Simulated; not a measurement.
# SnO2 (Cassiterite, P4_2/mnm): from the cell to its phonons, part 2 of 2

Aim: the vibrations of SnO2 (Cassiterite, P4_2/mnm), their spectra, and whether the structure is stable.

DFT PBE, scalar-relativistic, plane waves, PAW.

So far. Step 4 (Tight relaxation): The largest force component left is 0.81 meV/Å and the pressure is 0.000 GPa, within the tolerances set. The cell now holds 12.58 Å³/atom. The relaxed cell has a = 4.827, c = 3.238 Å (conventional setting).

### 5. Modes at Γ

The zone centre is the only wavevector solved here; it holds the modes that light can see, as far as symmetry allows. The response to a homogeneous field gives the Born charges and the dielectric tensor.

File input.yaml:

```yaml
crystal:
  lattice:
    - [4.8273977879, 0.0, 0.0]
    - [0.0, 4.8273977879, 0.0]
    - [0.0, 0.0, 3.238212626]
  atoms:
    - { symbol: Sn, position: [0.0, 0.0, 0.0] }
    - { symbol: Sn, position: [0.5, 0.5, 0.5] }
    - { symbol: O, position: [0.3065711039, 0.3065711039, 0.0] }
    - { symbol: O, position: [0.1934288961, 0.8065711039, 0.5] }
    - { symbol: O, position: [0.6934288961, 0.6934288961, 0.0] }
    - { symbol: O, position: [0.8065711039, 0.1934288961, 0.5] }
kpoints:
  mp_grid: { grid: [6, 6, 8] }
hamiltonian:
  xc: pbe
scf:
  occupations: { method: fixed }
output:
  eigenvalues: true
phonons:
  method: dfpt
  dielectric: true
  rigid_motions: translations
```

On the command line:

```sh
$ dft run input.yaml --threads 8 --pin off --max-ram 15360MiB --backend cpu --events-out ev --progress --plain --runs-dir out
```

Numbers of over 12 decimals in the logs are rounded to 6 here.

Output:

```text
[...]
Crystal: 6 atoms, lattice volume = 75.463 Å³
Basis set: ecut = 420 eV, 1495 PW (Γ), exchange–correlation on 72×72×48 points (8 copies of the dense FFT grid, shifted against one another)
Bands: 32, of which v1, the nominal top of the filled ones, is band 26 counted from 1 (25 counted from 0)
Symmetry: 16 space group operations
k-points: 148 of 288 (irreducible under 1 space group operation, time reversal used)
[...]
SCF iter   1: F=—  HF=-14317.966683 eV  |F-HF|=—  |Δ(HF+E_count)|=         —  Δρ=1.30e-3  dr2=5.71e-4  ethr=1.77e-3  ⟨swp⟩=4.5  Hψ=17805  notcnv=0  defer=592
[...]
SCF iter   8: F=-14317.969236 eV  HF=-14317.969236 eV  |F-HF|=7.28e-12  |Δ(HF+E_count)|=  4.91e-10  Δρ=1.10e-7  dr2=8.48e-12  ethr=1.00e-12  ⟨swp⟩=12.7  Hψ=31438  notcnv=0
SCF 1 converged in 8 iterations: F = -14317.969236 eV  dr2 = 8.48e-12
[...]
DFPT response loops at Γ: preconditioner auto → Resta (q_TF=auto, 2.564 Å⁻¹)  ε∞=9.4 (no band partly filled); β = 1.00, the filter's whole step (`scf.mixing.beta` (0.50) is not read by the response loops at its default; to damp them type it under 1.00, their step now; it binds the ground state too); Broyden in place of MSR1
── the response to a field inside a basis, on 8×8×10 k-points: an SCF that follows is theirs, and a resumed run solves both again ──
Bands: 27, of which v1, the nominal top of the filled ones, is band 26 counted from 1 (25 counted from 0)
k-points: 50 of 640
[...]
Eigensolver: Dense (50 Hₖ)
SCF iter   1: F=—  HF=-14317.936600 eV  |F-HF|=—  |Δ(HF+E_count)|=         —  Δρ=4.65e-4  dr2=3.58e-5  ethr=1.00e-1
[...]
SCF iter   4: F=-14317.936608 eV  HF=-14317.936608 eV  |F-HF|=4.86e-9  |Δ(HF+E_count)|=   6.51e-7  Δρ=5.89e-6  dr2=2.45e-8  ethr=1.92e-9
SCF 1 converged in 4 iterations: F = -14317.936608 eV  dr2 = 2.45e-8
[...]
WARN: field response: ε∞ stands inside a basis, on 8×8×10 points; the force constants stand on the 6×6×8 k-mesh, whose period is 10.59 times the interband length at k = (0.0000, 0.0000, 0.0000), direct gap 0.680 eV, under 14: take them and everything formed from them as unconverged, and compare with a denser kpoints.mp_grid
SCF converged after 8 iterations
Free energy (F): -14317.969236 eV
[...]
Internal energy: -14317.969236 eV  (E = F + TS)
E sigma→0 (E₀):  -14317.969236 eV
Fermi energy:    8.741827 eV
[...]
--- Band table (eV; the first three rows and the last of 148) ---
  k-point 0: bands = [... 22 lower, 7.4923, 8.0058, 8.0058, 8.7418, 9.4221, 14.4465, 14.8209, 14.8209, ... 2 higher]
  k-point 1: bands = [... 22 lower, 6.9580, 8.0293, 8.0293, 8.6239, 10.4342, 14.7232, 15.4434, 15.4434, ... 2 higher]
  k-point 2: bands = [... 22 lower, 6.2264, 7.9346, 7.9346, 8.2888, 12.0179, 15.1084, 16.8187, 16.8187, ... 2 higher]
  k-point 147: bands = [... 22 lower, 7.8276, 7.8276, 7.9642, 7.9642, 13.1053, 13.1053, 17.3683, 17.3683, ... 2 higher]
--- Phonons (Γ-DFPT): 4 representative perturbations + reference, on 148 of 288 k-points (Σ response iterations 12) ---
  k mesh reduced under 1 symmetry operation, with k and −k counted as one. Each operation leaves every solved perturbation unchanged. A smaller set is not considered because the run solves the response to a homogeneous field
  ASR residual: 2.696e-5 → 0.000e0 eV/Å²; symmetrization residual: 2.423e-6 eV/Å²
  ASR residual per site (eV/Å²): 2.65e-5 2.65e-5 2.70e-5 2.70e-5 2.70e-5 2.70e-5
  Γ frequencies (cm⁻¹): 0.00 0.00 0.00 110.12 141.02 219.87 219.87 260.29 260.29 340.39 429.62 437.12 437.12 526.25 547.66 547.66 583.26 706.11
  ε∞ (high-frequency dielectric tensor):
        4.755263     0.000000     0.000000
        0.000000     4.755263     0.000000
        0.000000     0.000000     5.036167
  ε⁰ (static dielectric tensor: ions relaxed, cell fixed):
       14.026618    -0.000000     0.000000
       -0.000000    14.026618     0.000000
        0.000000     0.000000    10.897184
  ε⁰ − ε∞ (ionic part):
        9.271355    -0.000000     0.000000
       -0.000000     9.271355     0.000000
        0.000000     0.000000     5.861017
  softest optical mode at Γ: 110.12 cm⁻¹; the repairs (sum rule, projections) moved no ω² at Γ by more than (1.23 cm⁻¹)²
  Born effective charges Z* (e; rows j = field, columns β = displacement):
    site 0:
         4.16558    0.54757    0.00000
         0.54757    4.16558    0.00000
         0.00000    0.00000    4.57247
    site 1:
         4.16558   -0.54757    0.00000
        -0.54757    4.16558    0.00000
         0.00000    0.00000    4.57247
    site 2:
        -2.08279   -0.78883    0.00000
        -0.78883   -2.08279    0.00000
         0.00000    0.00000   -2.28624
    site 3:
        -2.08279    0.78883    0.00000
         0.78883   -2.08279    0.00000
         0.00000    0.00000   -2.28624
    site 4:
        -2.08279   -0.78883    0.00000
        -0.78883   -2.08279    0.00000
         0.00000    0.00000   -2.28624
    site 5:
        -2.08279    0.78883    0.00000
         0.78883   -2.08279    0.00000
         0.00000    0.00000   -2.28624
  Z* charge neutrality: 7.708e-3 e pre-enforcement
  solved inside a basis spanned on kpoints, on 8×8×10 k-points, its susceptibility summed on 10×10×14: ε∞ is read to err by 2.1e-2, Z* by 3.4e-2 e (field_mesh: kpoints solves on kpoints); Z* is corrected for what the basis lacks
  optical modes at Γ without the LO–TO term, one row a degenerate level:
      ω (cm⁻¹)  modes    IR ((D/Å)²/amu)
        110.12      1             0.0000
        141.02      1             0.0000
        219.87      2            20.2410
        260.29      2             5.9790
        340.39      1             0.0000
        429.62      1            38.2755
        437.12      2             0.0000
        526.25      1             0.0000
        547.66      2            44.7243
        583.26      1             0.0000
        706.11      1             0.0000
  optical modes at Γ + LO–TO along q̂ = [1.0000, 0.0000, 0.0000]:
      ω (cm⁻¹)  modes    IR ((D/Å)²/amu)
        110.12      1             0.0000
        141.02      1             0.0000
[...]
optical modes at Γ + LO–TO along q̂ = [0.0000, 1.0000, 0.0000]:
      ω (cm⁻¹)  modes    IR ((D/Å)²/amu)
[...]
706.11      1             0.0000
  optical modes at Γ + LO–TO along q̂ = [0.0000, 0.0000, 1.0000]:
      ω (cm⁻¹)  modes    IR ((D/Å)²/amu)
        110.12      1             0.0000
        141.02      1             0.0000
        219.87      2            20.2410
        260.29      2             5.9790
        340.39      1             0.0000
        437.12      2             0.0000
        526.25      1             0.0000
        547.66      2            44.7243
        583.26      1             0.0000
        631.97      1            38.2755
        706.11      1             0.0000
```

The job ended after 45 s (8 threads of Arm Neoverse V2, shared host; peak memory 1.8 GiB).

The column dr2 measures how far the density is from self-consistency, as an energy; F and HF (Harris–Foulkes) agree once it is small.

Numbers from this step:

* sum-rule residual before enforcement: 2.70e-5 eV/Å²
* miss of the charge sum rule: 0.007708 e
* estimated error of the dielectric tensor: 0.02070
* estimated error of the Born charges: 0.03445 e
* point group: 4/mmm
* highest optical mode at the zone centre (no LO-TO term): 706.1 cm⁻¹
* lowest optical zone-centre mode: 110.1 cm⁻¹
* mean high-frequency dielectric constant: 4.849
* largest Born charge (third of the trace): 4.301 e
* mean static dielectric constant: 12.98
* top of the zone-centre spectrum with the field: 706.1 cm⁻¹

Without the LO-TO term. Patterns of degenerate modes are one choice out of their space. The modes at Γ (shares of kinetic energy by element, %):

```csv
mode,frequency (cm⁻¹),symmetry,Sn %,O %
1,0.0,acoustic,79,21
2,0.0,acoustic,79,21
3,0.0,acoustic,79,21
4,110.1,B1g,0,100
5,141.0,B1u,92,8
6,219.9,Eu,20,80
7,219.9,Eu,20,80
8,260.3,Eu,93,7
9,260.3,Eu,93,7
10,340.4,A2g,0,100
11,429.6,A2u,21,79
12,437.1,Eg,0,100
13,437.1,Eg,0,100
14,526.2,B1u,8,92
15,547.7,Eu,8,92
16,547.7,Eu,8,92
17,583.3,A1g,0,100
18,706.1,B2g,0,100
```

Displacements in mode 4 (110.1 cm⁻¹), the largest set to 1:
```
Sn1  0.00  0.00  0.00
Sn2  0.00  0.00  0.00
O3  -1.00  1.00  0.00
O4   1.00  1.00  0.00
O5   1.00 -1.00  0.00
O6  -1.00 -1.00  0.00
```

Displacements in mode 12 (437.1 cm⁻¹), the largest set to 1:
```
Sn1  0.00  0.00  0.00
Sn2  0.00  0.00  0.00
O3   0.00  0.00 -1.00
O4   0.00  0.00  0.98
O5   0.00  0.00  1.00
O6   0.00  0.00 -0.98
```

Optical modes at the zone centre, without and with the macroscopic field of the longitudinal modes; each column is sorted by frequency, so a row need not hold one and the same mode. Modes with and without the field, by row:

```csv
rank among optical modes,no field (cm⁻¹),"q along (1, 0, 0) (cm⁻¹)","q along (0, 0, 1) (cm⁻¹)"
1,110.1,110.1,110.1
2,141,141,141
3,219.9,219.9,219.9
4,219.9,248.4,219.9
5,260.3,260.3,260.3
6,260.3,318.1,260.3
7,340.4,340.4,340.4
8,429.6,429.6,437.1
9,437.1,437.1,437.1
10,437.1,437.1,526.2
11,526.2,526.2,547.7
12,547.7,547.7,547.7
13,547.7,583.3,583.3
14,583.3,681.1,632
15,706.1,706.1,706.1
```

Born charge (rows field, columns displacement) (e), principal values of the symmetric part by kind of site:

```csv
atom,atoms with these values,low,middle,high,mean
Sn1,2,3.62,4.57,4.71,4.30
O3,4,-2.87,-2.29,-1.29,-2.15
```

In full for Sn1:

```
4.17 0.55 0.00
0.55 4.17 0.00
0.00 0.00 4.57
```

High-frequency dielectric tensor:

```
4.76 0.00 0.00
0.00 4.76 0.00
0.00 0.00 5.04
```

Static dielectric tensor (ions relaxed, fixed cell):

```
14.03  0.00  0.00
 0.00 14.03  0.00
 0.00  0.00 10.90
```

Transverse modes. Infrared lines, with heights relative to the strongest:

```csv
position (cm⁻¹),label,relative intensity
110,B1g,0.0
141,B1u,0.0
220,Eu,45
260,Eu,13
340,A2g,0.0
430,A2u,86
437,Eg,0.0
526,B1u,0.0
548,Eu,100
583,A1g,0.0
706,B2g,0.0
```

Before it was imposed, the acoustic sum rule was missed by 2.7e-5 eV/Å² and the charge sum rule by 0.0077 e. Small misses are needed for a sound result but don't prove that mesh and cutoff are converged. The lowest optical mode is real, 110 cm⁻¹.

The log warns of the k mesh: “the force constants stand on the 6×6×8 k-mesh, whose period is 10.59 times the interband length at k = (0.0000, 0.0000, 0.0000), direct gap 0.680 eV, under 14: take them and everything formed from them as unconverged”.

### 6. Outcome

| Item | Value |
| --- | --- |
| space group after relaxation (within 0.01 Å) | P4_2/mnm |
| volume per atom | 12.6 Å³ |
| gap on the k-mesh | 0.680 eV |
| highest optical mode at the zone centre (no LO-TO term) | 706 cm⁻¹ |
| top of the zone-centre spectrum with the field | 706 cm⁻¹ |
| lowest optical zone-centre mode | 110 cm⁻¹ |
| mean high-frequency dielectric constant | 4.85 |
| mean static dielectric constant | 13.0 |
| largest Born charge (third of the trace) | 4.30 e |
| imaginary modes at Γ (the only wavevector solved) | none |

What this shows: The structure is stable against zone-centre distortions, since no mode there is imaginary; other wavevectors were not solved, so zone-boundary instabilities are untested. Without the field, the optical modes at Γ span 110 to 706 cm⁻¹. No dispersion was computed. The highest mode in this list at Γ, 706.1 cm⁻¹, is mostly motion of O (100 % of the kinetic energy). The macroscopic field leaves the top of the zone-centre spectrum where it is. Lattice motion raises the mean dielectric constant from 4.849 to 12.98. The strongest infrared line is at 548 cm⁻¹. With the field response the log warns that the k mesh is coarse for the force constants too, so the frequencies may not be converged. Spin-orbit coupling is left out, which can matter for the heavy elements here. These are harmonic frequencies at zero temperature: anharmonic shifts, linewidths and thermal expansion are left out.

Calculation against experiment:

| quantity | measured | PBE, PAW |
| --- | --- | --- |
| lattice constant a (Å) | 4.7374 | 4.827 (+1.9 %) |
| lattice constant c (Å) | 3.1864 | 3.238 (+1.6 %) |
| band gap (least gap) (eV) | 3.6 | 0.68 (-2.92 eV) |

Measured values from arxiv:1804.02786 (2018) and pmc:11656248 (2024).

Verdict: The lattice constant a is off by +1.9 %: a clear miss. The lattice constant c is off by +1.6 %: fair agreement. The band gap is off by -2.92 eV. Local and semilocal functionals usually give gaps below the measured ones. Spin-orbit coupling, left out here, can change the gap with such heavy elements. Zero-point and thermal motion shift the measured gap. The grades are ours: good and fair within 0.7 and 1.5 % for the lattice constant a and 0.8 and 2 % for the lattice constant c. For lattice constants the calculation has a static lattice, without zero-point motion or thermal expansion. As a rule both would widen the computed cell, so the excess over experiment is if anything larger than shown.

[Logs are printed without paths, hosts, clocks, repeated set-up lines and the standing remarks that a program may print on its own settings, such as how far it seeks lower states.]

[Hosts, paths, dates, database ids (printed as entryN), source tags and the programs' standing remarks are cut or masked in the printed files.]
